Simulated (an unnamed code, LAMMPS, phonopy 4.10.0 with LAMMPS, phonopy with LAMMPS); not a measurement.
# KI (Pm-3m): interatomic potentials against DFT phonons, part 3 of 4

How near do fitted potentials come to DFT for the vibrations of KI (Pm-3m)?

unnamed code; DFT LDA, scalar-relativistic, plane waves, PAW (first level; the others are named where they enter).

So far, highest frequency (cm⁻¹): step 6 (reference phonons by linear response) 138.

### 9. Force constants by phonopy, LAMMPS embedded-ion method (alkali halides) (own cell)

Level of this step: embedded-ion method (alkali halides) interatomic potential (phonopy 4.10.0 with LAMMPS).

Forces over shifts give the constants, symmetry fills in the rest, and the drift of the forces is removed so that the acoustic modes vanish at Γ. Only wavevectors that fit the supercell are exact.

phonons.py

```python
import numpy as np
import phonopy

ph = phonopy.load('phonopy_disp.yaml', produce_fc=False, is_nac=False)
f = np.load('forces.npy')
ph.forces = f - f.mean(axis=1, keepdims=True)
ph.produce_force_constants()
ph.symmetrize_force_constants()
ph.run_mesh([4, 4, 4], is_gamma_center=True)
for q, w, x in zip(ph.mesh.qpoints, ph.mesh.weights, ph.mesh.frequencies):
    print('q', np.round(q, 4), 'weight', w, 'THz', np.round(x, 3))
ph.run_mesh([15, 15, 15], is_gamma_center=True)
ph.run_thermal_properties(temperatures=[100, 300], cutoff_frequency=0.05)
for t, F, S, C in zip(*ph.thermal_properties.thermal_properties):
    print(f'T {t:.0f} K  F {F:.3f} kJ/mol  S {S:.3f} J/K/mol  Cv {C:.3f} J/K/mol')
```

Run with:

```sh
$ python phonons.py
```

Log:

```text
q [0. 0. 0.] weight 1 THz [0.   0.   0.   8.27 8.27 8.27]
q [0.25 0.   0.  ] weight 6 THz [2.39  2.39  4.465 7.735 7.735 8.506]
q [-0.5  0.   0. ] weight 3 THz [3.767 3.767 6.588 6.964 6.964 8.542]
q [0.25 0.25 0.  ] weight 12 THz [2.96  3.718 5.336 7.316 7.774 8.869]
q [-0.5   0.25  0.  ] weight 12 THz [3.617 4.622 5.606 6.777 8.501 8.943]
q [-0.5 -0.5  0. ] weight 3 THz [3.46  5.213 5.213 6.584 9.396 9.396]
q [0.25 0.25 0.25] weight 8 THz [4.333 4.333 5.065 7.721 8.45  8.45 ]
q [-0.5   0.25  0.25] weight 12 THz [4.499 5.07  5.425 7.884 8.349 8.963]
q [-0.5  -0.5   0.25] weight 6 THz [4.94  5.601 5.601 7.697 9.075 9.075]
q [-0.5 -0.5 -0.5] weight 1 THz [6.069 6.069 6.069 8.669 8.669 8.669]
T 100 K  F 7.142 kJ/mol  S 13.779 J/K/mol  Cv 25.122 J/K/mol
T 300 K  F -0.092 kJ/mol  S 54.781 J/K/mol  Cv 45.501 J/K/mol
```

Numbers from this step:

| Quantity | Value |
| --- | --- |
| mean frequency | 211 cm⁻¹ |
| Debye temperature (second moment) | 412 K |
| logarithmic mean frequency | 197.8 cm⁻¹ |
| highest optical zone-centre mode (no LO-TO term) | 275.9 cm⁻¹ |
| lowest optical zone-centre mode | 275.9 cm⁻¹ |
| lowest mode on the q mesh (acoustic ones at the zone centre apart) | 79.73 cm⁻¹ |
| zero-point energy per atom | 39.24 meV |
| heat capacity at 300 K | 22.75 J/(mol atoms K) |
| vibrational entropy at 300 K | 27.40 J/(mol atoms K) |

No LO-TO term; unit eigenvectors of the mass-weighted matrix. Modes at Γ, with each element's share of the kinetic energy:

| mode | frequency (cm⁻¹) | symmetry | K % | I % |
| --- | --- | --- | --- | --- |
| 1 | 0.0 | T1u | 24 | 76 |
| 2 | 0.0 | T1u | 24 | 76 |
| 3 | 0.0 | T1u | 24 | 76 |
| 4 | 275.9 | T1u | 76 | 24 |
| 5 | 275.9 | T1u | 76 | 24 |
| 6 | 275.9 | T1u | 76 | 24 |

Frequencies (cm⁻¹) at each irreducible wavevector; negative means imaginary. Frequencies by wavevector:

| q (fractions) | star | mode 1 | mode 2 | mode 3 | mode 4 | mode 5 | mode 6 |
| --- | --- | --- | --- | --- | --- | --- | --- |
| 0 0 0 | 1 | 0 | 0 | 0 | 275.9 | 275.9 | 275.9 |
| 0.25 0 0 | 6 | 79.73 | 79.73 | 148.9 | 258 | 258 | 283.7 |
| -0.5 0 0 | 3 | 125.7 | 125.7 | 219.8 | 232.3 | 232.3 | 284.9 |
| 0.25 0.25 0 | 12 | 98.72 | 124 | 178 | 244 | 259.3 | 295.8 |
| -0.5 0.25 0 | 12 | 120.7 | 154.2 | 187 | 226.1 | 283.6 | 298.3 |
| -0.5 -0.5 0 | 3 | 115.4 | 173.9 | 173.9 | 219.6 | 313.4 | 313.4 |
| 0.25 0.25 0.25 | 8 | 144.6 | 144.6 | 168.9 | 257.6 | 281.9 | 281.9 |
| -0.5 0.25 0.25 | 12 | 150.1 | 169.1 | 181 | 263 | 278.5 | 299 |
| -0.5 -0.5 0.25 | 6 | 164.8 | 186.8 | 186.8 | 256.8 | 302.7 | 302.7 |
| -0.5 -0.5 -0.5 | 1 | 202.4 | 202.4 | 202.4 | 289.2 | 289.2 | 289.2 |

Phonopy, no LO-TO term. The phonon branches at the labelled points (cm⁻¹):

| point | branch 1 | branch 2 | branch 3 | branch 4 | branch 5 | branch 6 |
| --- | --- | --- | --- | --- | --- | --- |
| Γ | 0 | 0 | 0 | 276 | 276 | 276 |
| halfway | 80 | 80 | 149 | 258 | 258 | 284 |
| X | 126 | 126 | 220 | 232 | 232 | 285 |
| halfway | 121 | 154 | 187 | 226 | 284 | 298 |
| M | 115 | 174 | 174 | 220 | 313 | 313 |
| halfway | 99 | 124 | 178 | 244 | 259 | 296 |
| Γ | 0 | 0 | 0 | 276 | 276 | 276 |
| halfway | 144 | 144 | 169 | 258 | 282 | 282 |
| R | 202 | 202 | 202 | 289 | 289 | 289 |
| halfway | 150 | 169 | 181 | 263 | 278 | 299 |
| X | 126 | 126 | 220 | 232 | 232 | 285 |
| jump to R | 202 | 202 | 202 | 289 | 289 | 289 |
| halfway | 165 | 187 | 187 | 257 | 303 | 303 |
| M | 115 | 174 | 174 | 220 | 313 | 313 |

The phonon branches as a text plot (rows in cm⁻¹):

```
    307 |           *********                                ****
    294 |         ****    *  *             *************  ***
    281 |********* *       *  **************    *****   ** *
    268 | **                * ***  **    *         ****     *
    255 |   **    *          **      ** *            ***     *
    242 |     *  *          *          *               **     *
    229 |      *******    **                            **     *
    215 |      ***    ****                              **      *
    202 |     *   *                         *****      *  **
    189 |          **      **              ***  ****  *    ***
    176 |            ******               **      ****      * ***
    163 |    *      **   **  *         ***         ***       *
    150 |   *      *       *          * *           * *
    137 |         *         * *                      ***      *
    124 |      *******               * *               ***     *
    111 |     *       ********                                  *
     98 |  * *                 *      *
     85 |   *                **     **
     72 |                     ***
     59 | **                   *    *
     46 |                       *  *
     33 |**                     ** *
     20 |*                       *
      7 |                         *
         Γ      X      M          Γ            R        X|R     M
```

The phonon density of states has structure finer than the step of the table below, so its rows give means over 10 cm⁻¹, whole bins alone (the curve runs from -10 to 332 cm⁻¹). Peaks (cm⁻¹: height): I 121.3: 0.0331, 155.8: 0.0256, 179.5: 0.0595, 293.6: 0.00926; K 179.5: 0.0120, 261.3: 0.0343, 293.6: 0.0547.

Phonopy on the run's constants, 13x13x13 mesh, Gaussian sigma 2.4 cm-1. The phonon density of states by wavenumber; means over each step; values in 1/cm⁻¹/cell:

| wavenumber (cm⁻¹) | I | K |
| --- | --- | --- |
| 0 | 9.5e-5 | 3.0e-5 |
| 10 | 2.6e-6 | 1.2e-6 |
| 20 | 1.9e-4 | 5.7e-5 |
| 30 | 4.2e-4 | 1.2e-4 |
| 40 | 6.5e-4 | 2.0e-4 |
| 50 | 0.00158 | 4.5e-4 |
| 60 | 0.00202 | 5.6e-4 |
| 70 | 0.00265 | 6.9e-4 |
| 80 | 0.00480 | 0.00115 |
| 90 | 0.00455 | 9.9e-4 |
| 100 | 0.00992 | 0.00191 |
| 110 | 0.0133 | 0.00176 |
| 120 | 0.0306 | 0.00219 |
| 130 | 0.0236 | 0.00219 |
| 140 | 0.0212 | 0.00206 |
| 150 | 0.0191 | 0.00238 |
| 160 | 0.0197 | 0.00234 |
| 170 | 0.0243 | 0.00345 |
| 180 | 0.0501 | 0.00974 |
| 190 | 0.0235 | 0.00415 |
| 200 | 0.00812 | 0.00125 |
| 210 | 0.00119 | 3.6e-4 |
| 220 | 2.7e-4 | 0.00420 |
| 230 | 4.9e-4 | 0.0158 |
| 240 | 0.00186 | 0.0241 |
| 250 | 0.00316 | 0.0310 |
| 260 | 0.00423 | 0.0310 |
| 270 | 0.00414 | 0.0266 |
| 280 | 0.00488 | 0.0259 |
| 290 | 0.00810 | 0.0479 |
| 300 | 0.00778 | 0.0420 |
| 310 | 0.00322 | 0.0131 |
| 320 | 9.0e-5 | 3.3e-4 |

Harmonic thermodynamic functions per atom, summed by phonopy over a mesh off the zone centre; melting is ignored. Thermodynamic functions:

| T (K) | F_vib (meV/atom) | S (J/mol-atom/K) | C_V (J/mol-atom/K) |
| --- | --- | --- | --- |
| 0 | 39.24 | 0 | 0 |
| 50 | 39.06 | 1.403 | 3.926 |
| 100 | 37 | 6.899 | 12.56 |
| 200 | 23.56 | 18.6 | 20.42 |
| 300 | -0.51 | 27.4 | 22.75 |
| 400 | -32.52 | 34.09 | 23.67 |
| 500 | -70.71 | 39.43 | 24.12 |
| 600 | -113.9 | 43.85 | 24.37 |
| 700 | -161.4 | 47.62 | 24.52 |
| 800 | -212.5 | 50.9 | 24.62 |
| 900 | -266.8 | 53.8 | 24.68 |
| 1000 | -323.9 | 56.41 | 24.73 |

The highest optical mode at Γ goes from 88 cm⁻¹ in the first level to 276 cm⁻¹, in a cell 4.8 % larger.

### 10. Side by side: unnamed-code LDA and LAMMPS embedded-ion method (alkali halides) (own cell)

Modes are matched by rank at each shared wavevector, so modes of unlike symmetry can be paired where their order differs.

Worked out from the results:

```
root-mean-square difference : 155.3 cm⁻¹
largest difference          : 205.1 cm⁻¹
```

The 12 of 21 modes that differ most. Frequencies side by side:

| q (reciprocal lattice) | mode | unnamed-code LDA (cm⁻¹) | LAMMPS embedded-ion method (alkali halides) (own cell) (cm⁻¹) |
| --- | --- | --- | --- |
| 0 0 0 | 4 | 88.04 | 275.9 |
| 0 0 0 | 5 | 88.04 | 275.9 |
| 0 0 0 | 6 | 88.04 | 275.9 |
| 0 0 -0.5 | 4 | 73.06 | 232.3 |
| 0 0 -0.5 | 5 | 81.86 | 232.3 |
| 0 0 -0.5 | 6 | 137.5 | 284.9 |
| 0 -0.5 -0.5 | 4 | 69.62 | 219.6 |
| 0 -0.5 -0.5 | 5 | 108.3 | 313.4 |
| 0 -0.5 -0.5 | 6 | 108.3 | 313.4 |
| -0.5 -0.5 -0.5 | 4 | 102.4 | 289.2 |
| -0.5 -0.5 -0.5 | 5 | 102.4 | 289.2 |
| -0.5 -0.5 -0.5 | 6 | 102.4 | 289.2 |

Differences on the mesh leave out the acoustic modes at Γ and count each listed wavevector once.

The largest difference on the solved modes is 205.1 cm⁻¹, 149 % of the first level's highest frequency, between 108 and 313 cm⁻¹ as paired by rank.

### 11. Thermal expansion, LAMMPS embedded-ion method (alkali halides) (own cell)

Phonon frequencies change with the volume, most of them softening as the cell grows, which shifts the minimum of the free energy with temperature; eight volumes from 97 to 107.5 % of the relaxed one are tried.

qha.py

```python
import os
import numpy as np
from ase.io import read, write
from ase.calculators.lammpslib import LAMMPSlib
import json
from ase import Atoms
from ase.constraints import FixSymmetry
from ase.filters import FrechetCellFilter
from ase.optimize import BFGS
from phonopy import Phonopy, PhonopyQHA
from phonopy.structure.atoms import PhonopyAtoms

def calculator(label):
    return LAMMPSlib(lmpcmds=['pair_style eim', 'pair_coeff * * K Id ffield.eim K Id'],
                     atom_types={'K': 1, 'I': 2}, lammps_header=['units metal', 'atom_style charge', 'atom_modify map array sort 0 0'], log_file=label + '.lammps', keep_alive=True)

def forces_on(cells, stem):
    out = []
    for i, c in enumerate(cells):
        if c is None:
            out.append(np.zeros((natoms, 3)))
            continue
        atoms = Atoms(c.symbols, cell=c.cell, scaled_positions=c.scaled_positions, pbc=True)
        atoms.calc = calculator(stem)
        f = atoms.get_forces()
        out.append(f - f.mean(axis=0))
    return np.array(out)

S = [4, 4, 4]
start = read('POSCAR')
n, natoms = len(start), len(start) * 64
temperatures = np.arange(0, 1011, 10.0)
volumes, energies, F, entropy, cv, top = [], [], [], [], [], []
for x in [0.97, 0.985, 1.0, 1.015, 1.03, 1.045, 1.06, 1.075]:
    atoms = start.repeat(S)
    atoms.set_cell(atoms.cell * x ** (1 / 3), scale_atoms=True)
    atoms.calc = calculator('static')
    energy = atoms.get_potential_energy()
    cell = atoms.cell[:] / np.array(S)[:, None]
    unit = PhonopyAtoms(symbols=start.get_chemical_symbols(), cell=cell, positions=atoms.positions[:n])
    ph = Phonopy(unit, supercell_matrix=S, primitive_matrix='P', symprec=1e-4)
    ph.generate_displacements(distance=0.02)
    ph.forces = forces_on(ph.supercells_with_displacements, 'disp')
    ph.produce_force_constants()
    ph.symmetrize_force_constants()
    ph.run_mesh([14, 14, 14])
    low, high = ph.mesh.frequencies.min(), ph.mesh.frequencies.max()
    print(f'V/V0 {x:.3f}  E {energy / 64:.6f} eV  lowest {low:.3f} THz  highest {high:.3f} THz', flush=True)
    if low < -0.05:
        continue
    ph.run_thermal_properties(temperatures=temperatures)
    d = ph.get_thermal_properties_dict()
    volumes.append(atoms.get_volume() / 64)
    energies.append(energy / 64)
    F.append(d['free_energy'])
    entropy.append(d['entropy'])
    cv.append(d['heat_capacity'])
    top.append(high)
if len(volumes) < 5:
    raise RuntimeError('too few stable volumes for a fit')
qha = PhonopyQHA(volumes=volumes, electronic_energies=energies, temperatures=temperatures, free_energy=np.array(F).T,
                 cv=np.array(cv).T, entropy=np.array(entropy).T, eos='vinet', t_max=1000)
print('static bulk modulus', round(qha.bulk_modulus * 160.2177, 2), 'GPa')
rows = list(zip(temperatures, qha.volume_temperature, qha.thermal_expansion, qha.bulk_modulus_temperature, qha.heat_capacity_P_numerical, qha.gruneisen_temperature))
for t, v, a, b, cp, g in rows[::10]:
    print(f'T {t:5.0f} K  V {v:9.4f} A^3  alpha_V {a * 1e6:8.3f} 1e-6/K  B {b:8.2f} GPa  Cp {cp:8.3f} J/K/mol  gamma {g:7.3f}')
json.dump(dict(rows=np.array(rows).tolist(), volumes=volumes, energies=energies, top=top, b0=qha.bulk_modulus * 160.2177), open('qha.json', 'w'))
```

POSCAR

```
K  I 
 1.0000000000000000
     4.1867746000000006    0.0000000000000000    0.0000000000000000
     0.0000000000000000    4.1867746000000006    0.0000000000000000
     0.0000000000000000    0.0000000000000000    4.1867746000000006
 K   I  
   1   1
Direct
  0.0000000000000000  0.0000000000000000  0.0000000000000000
  0.5000000000000000  0.5000000000000000  0.5000000000000000
```

Run with:

```sh
$ python qha.py
```

Log:

```text
V/V0 0.970  E -4.797979 eV  lowest 0.737 THz  highest 10.612 THz
V/V0 0.985  E -4.820286 eV  lowest 0.713 THz  highest 9.977 THz
V/V0 1.000  E -4.827235 eV  lowest 0.689 THz  highest 9.372 THz
V/V0 1.015  E -4.820985 eV  lowest 0.668 THz  highest 8.804 THz
V/V0 1.030  E -4.803348 eV  lowest 0.638 THz  highest 8.260 THz
V/V0 1.045  E -4.776275 eV  lowest 0.627 THz  highest 7.743 THz
V/V0 1.060  E -4.740812 eV  lowest 0.606 THz  highest 7.250 THz
V/V0 1.075  E -4.698220 eV  lowest 0.587 THz  highest 6.779 THz
static bulk modulus 127.6 GPa
T     0 K  V   73.7827 A^3  alpha_V    0.000 1e-6/K  B   123.81 GPa  Cp    0.000 J/K/mol  gamma   0.000
T   100 K  V   73.8320 A^3  alpha_V   17.665 1e-6/K  B   122.41 GPa  Cp   25.937 J/K/mol  gamma   3.725
T   200 K  V   74.0167 A^3  alpha_V   30.017 1e-6/K  B   118.52 GPa  Cp   42.319 J/K/mol  gamma   3.833
T   300 K  V   74.2594 A^3  alpha_V   34.885 1e-6/K  B   114.14 GPa  Cp   47.753 J/K/mol  gamma   3.881
T   400 K  V   74.5308 A^3  alpha_V   37.944 1e-6/K  B   109.59 GPa  Cp   50.471 J/K/mol  gamma   3.918
T   500 K  V   74.8240 A^3  alpha_V   40.542 1e-6/K  B   104.90 GPa  Cp   52.359 J/K/mol  gamma   3.953
T   600 K  V   75.1375 A^3  alpha_V   43.109 1e-6/K  B   100.09 GPa  Cp   53.982 J/K/mol  gamma   3.990
T   700 K  V   75.4723 A^3  alpha_V   45.833 1e-6/K  B    95.17 GPa  Cp   55.566 J/K/mol  gamma   4.029
T   800 K  V   75.8301 A^3  alpha_V   48.838 1e-6/K  B    90.12 GPa  Cp   57.231 J/K/mol  gamma   4.070
T   900 K  V   76.2140 A^3  alpha_V   52.230 1e-6/K  B    84.96 GPa  Cp   59.078 J/K/mol  gamma   4.114
T  1000 K  V   76.6277 A^3  alpha_V   56.125 1e-6/K  B    79.66 GPa  Cp   61.186 J/K/mol  gamma   4.160
```

Worked out from the results:

```yaml
volume_expansion_coefficient_at_300_k: 34.89 1e-6/K
thermodynamic_grueneisen_parameter_at_300_k: 3.881
bulk_modulus_at_300_k: 114.1 GPa
static_bulk_modulus: 127.6 GPa
```

Volumes computed:

| volume (Å³/atom) | static energy less the lowest (meV/atom) | highest mode on the 14³ mesh (cm⁻¹) |
| --- | --- | --- |
| 35.59 | 14.63 | 354 |
| 36.14 | 3.47 | 332.8 |
| 36.7 | 0 | 312.6 |
| 37.25 | 3.13 | 293.7 |
| 37.8 | 11.94 | 275.5 |
| 38.35 | 25.48 | 258.3 |
| 38.9 | 43.21 | 241.8 |
| 39.45 | 64.51 | 226.1 |

Quasi-harmonic results:

| T (K) | volume (Å³/atom) | alpha_V (1e-6/K) | B (GPa) | C_P (J/mol-atom/K) | Grueneisen parameter |
| --- | --- | --- | --- | --- | --- |
| 0 | 36.89 | 0 | 123.8 | 0 | – |
| 100 | 36.92 | 17.67 | 122.4 | 12.97 | 3.725 |
| 200 | 37.01 | 30.02 | 118.5 | 21.16 | 3.833 |
| 300 | 37.13 | 34.89 | 114.1 | 23.88 | 3.881 |
| 400 | 37.27 | 37.94 | 109.6 | 25.24 | 3.918 |
| 500 | 37.41 | 40.54 | 104.9 | 26.18 | 3.953 |
| 600 | 37.57 | 43.11 | 100.1 | 26.99 | 3.99 |
| 700 | 37.74 | 45.83 | 95.17 | 27.78 | 4.029 |
| 800 | 37.92 | 48.84 | 90.12 | 28.62 | 4.07 |
| 900 | 38.11 | 52.23 | 84.96 | 29.54 | 4.114 |
| 1000 | 38.31 | 56.13 | 79.66 | 30.59 | 4.16 |

Quasi-harmonic, Vinet fit. Volume expansion coefficient against temperature:

| temperature (K) | volume expansion coefficient (1e-6/K) |
| --- | --- |
| 0 | 0 |
| 50 | 5.59 |
| 100 | 17.7 |
| 150 | 25.5 |
| 200 | 30.0 |
| 250 | 32.9 |
| 300 | 34.9 |
| 350 | 36.5 |
| 400 | 37.9 |
| 450 | 39.3 |
| 500 | 40.5 |
| 550 | 41.8 |
| 600 | 43.1 |
| 650 | 44.4 |
| 700 | 45.8 |
| 750 | 47.3 |
| 800 | 48.8 |
| 850 | 50.5 |
| 900 | 52.2 |
| 950 | 54.1 |
| 1000 | 56.1 |

At 300 K the volume expansion is 34.89 × 10⁻⁶ K⁻¹, with a Grüneisen parameter of 3.9; zero-point motion and heat have moved the bulk modulus from 127.6 to 114.1 GPa. This potential is several times too stiff, which these numbers inherit. A bulk modulus that falls by more than a third marks the end of what the quasi-harmonic picture can hold.

### 12. Thermal conductivity, LAMMPS embedded-ion method (alkali halides) (own cell)

Heat is carried by phonons until they scatter; pairs of atoms within 4.5 Å are displaced together for the third-order constants that set the scattering.

kappa.py

```python
import os
import numpy as np
from ase.io import read, write
from ase.calculators.lammpslib import LAMMPSlib
import json
from ase import Atoms
from phono3py import Phono3py
from phonopy.interface.calculator import read_crystal_structure

def calculator(label):
    return LAMMPSlib(lmpcmds=['pair_style eim', 'pair_coeff * * K Id ffield.eim K Id'],
                     atom_types={'K': 1, 'I': 2}, lammps_header=['units metal', 'atom_style charge', 'atom_modify map array sort 0 0'], log_file=label + '.lammps', keep_alive=True)

def forces_on(cells, stem):
    out = []
    for i, c in enumerate(cells):
        if c is None:
            out.append(np.zeros((natoms, 3)))
            continue
        atoms = Atoms(c.symbols, cell=c.cell, scaled_positions=c.scaled_positions, pbc=True)
        atoms.calc = calculator(stem)
        f = atoms.get_forces()
        out.append(f - f.mean(axis=0))
    return np.array(out)

cell, info = read_crystal_structure('POSCAR', interface_mode='vasp')
ph3 = Phono3py(cell, supercell_matrix=[4, 4, 4], primitive_matrix='P')
ph3.generate_displacements(distance=0.03, cutoff_pair_distance=4.5)
cells = ph3.supercells_with_displacements
natoms = len(ph3.supercell)
print(sum(c is not None for c in cells), 'displaced supercells of', natoms, 'atoms', flush=True)
ph3.forces = forces_on(cells, 'disp')
ph3.produce_fc3()
ph3.produce_fc2()
ph3.symmetrize_fc3()
ph3.symmetrize_fc2()
ph3.mesh_numbers = [9, 9, 9]
ph3.init_phph_interaction()
ph3.run_thermal_conductivity(temperatures=[100, 200, 300, 400, 600, 800], is_isotope=False)
tc = ph3.thermal_conductivity
for t, k in zip(tc.temperatures, tc.kappa[0]):
    print(f'T {t:5.0f} K  kappa (xx yy zz yz xz xy)', np.round(k, 3), 'W/mK')
json.dump(dict(kappa=tc.kappa[0].tolist(), freq=tc.frequencies.tolist(), gamma=tc.gamma[0, 2].tolist(), mode_kappa=tc.mode_kappa[0, 2, :, :, :3].mean(-1).tolist(),
               velocity=np.linalg.norm(tc.group_velocities, axis=-1).tolist(), points=int(tc.grid_weights.sum()), cells=sum(c is not None for c in cells)), open('kappa.json', 'w'))
```

POSCAR is that of step 11.

Run with:

```sh
$ OMP_NUM_THREADS=2 python kappa.py
```

Log:

```text
38 displaced supercells of 128 atoms
T   100 K  kappa (xx yy zz yz xz xy) [45.327 45.327 45.327  0.    -0.     0.   ] W/mK
T   200 K  kappa (xx yy zz yz xz xy) [18.918 18.918 18.918 -0.    -0.     0.   ] W/mK
T   300 K  kappa (xx yy zz yz xz xy) [12.187 12.187 12.187 -0.    -0.     0.   ] W/mK
T   400 K  kappa (xx yy zz yz xz xy) [ 9.033  9.033  9.033 -0.    -0.     0.   ] W/mK
T   600 K  kappa (xx yy zz yz xz xy) [ 5.971  5.971  5.971 -0.    -0.     0.   ] W/mK
T   800 K  kappa (xx yy zz yz xz xy) [ 4.465  4.465  4.465 -0.    -0.     0.   ] W/mK
```

Worked out from the results:

```yaml
lattice_thermal_conductivity_at_300_k: 12.19 W/(m K)
mean_free_path_below_which_half_the_heat_is_carried: 93.4 nm
```

Relaxation-time approximation, tetrahedra, no isotope scattering. Lattice thermal conductivity, xx against temperature:

| temperature (K) | lattice thermal conductivity, xx (W/(m K)) |
| --- | --- |
| 100 | 45.3 |
| 200 | 18.9 |
| 300 | 12.2 |
| 400 | 9.03 |
| 600 | 5.97 |
| 800 | 4.46 |

Table of cumulative conductivity at 300 K (mean of xx, yy, zz) by wavenumber:

| wavenumber (cm⁻¹) | cumulative conductivity at 300 K (mean of xx, yy, zz) (W/(m K)) |
| --- | --- |
| 0 | 0 |
| 11 | 0 |
| 16 | 0 |
| 27 | 0 |
| 32 | 0 |
| 43 | 0.106 |
| 54 | 0.164 |
| 59 | 0.164 |
| 70 | 3.62 |
| 75 | 5.18 |
| 86 | 5.28 |
| 96 | 7.19 |
| 102 | 7.19 |
| 112 | 7.45 |
| 118 | 8.11 |
| 128 | 8.51 |
| 139 | 9.3 |
| 144 | 9.75 |
| 155 | 10.6 |
| 160 | 10.6 |
| 171 | 10.9 |
| 176 | 11.1 |
| 187 | 11.6 |
| 198 | 11.7 |
| 203 | 11.7 |
| 214 | 11.7 |
| 219 | 11.7 |
| 230 | 11.7 |
| 241 | 11.8 |
| 246 | 11.8 |
| 257 | 11.9 |
| 262 | 11.9 |
| 273 | 12.0 |
| 284 | 12.1 |
| 289 | 12.1 |
| 300 | 12.2 |
| 305 | 12.2 |
| 316 | 12.2 |

Three-phonon scattering, over irreducible modes of the mesh. Lifetimes at 300 K:

| from (cm⁻¹) | to (cm⁻¹) | median lifetime (ps) |
| --- | --- | --- |
| 26 | 52 | 6.22 |
| 52 | 78 | 11.7 |
| 78 | 104 | 5.81 |
| 104 | 130 | 1.42 |
| 130 | 156 | 3.33 |
| 156 | 182 | 3.41 |
| 182 | 208 | 5.95 |
| 208 | 234 | 1.09 |
| 234 | 260 | 1.11 |
| 260 | 286 | 1.56 |
| 286 | 312 | 0.99 |

Above 300 K the conductivity falls as T^-1.02, as three-phonon scattering should give. Half of the heat at 300 K travels in modes with free paths under 93 nm. This potential is several times too stiff, which these numbers inherit.

(Part 3 of 4 ends here.)

[Host names and launcher messages were left out of these logs when they were recorded.]

[Logs are printed without paths, hosts, clocks, repeated set-up lines and the standing remarks that a program may print on its own settings, such as how far it seeks lower states.]

[Hosts, paths, dates, database ids (printed as entryN), source tags and the programs' standing remarks are cut or masked in the printed files.]
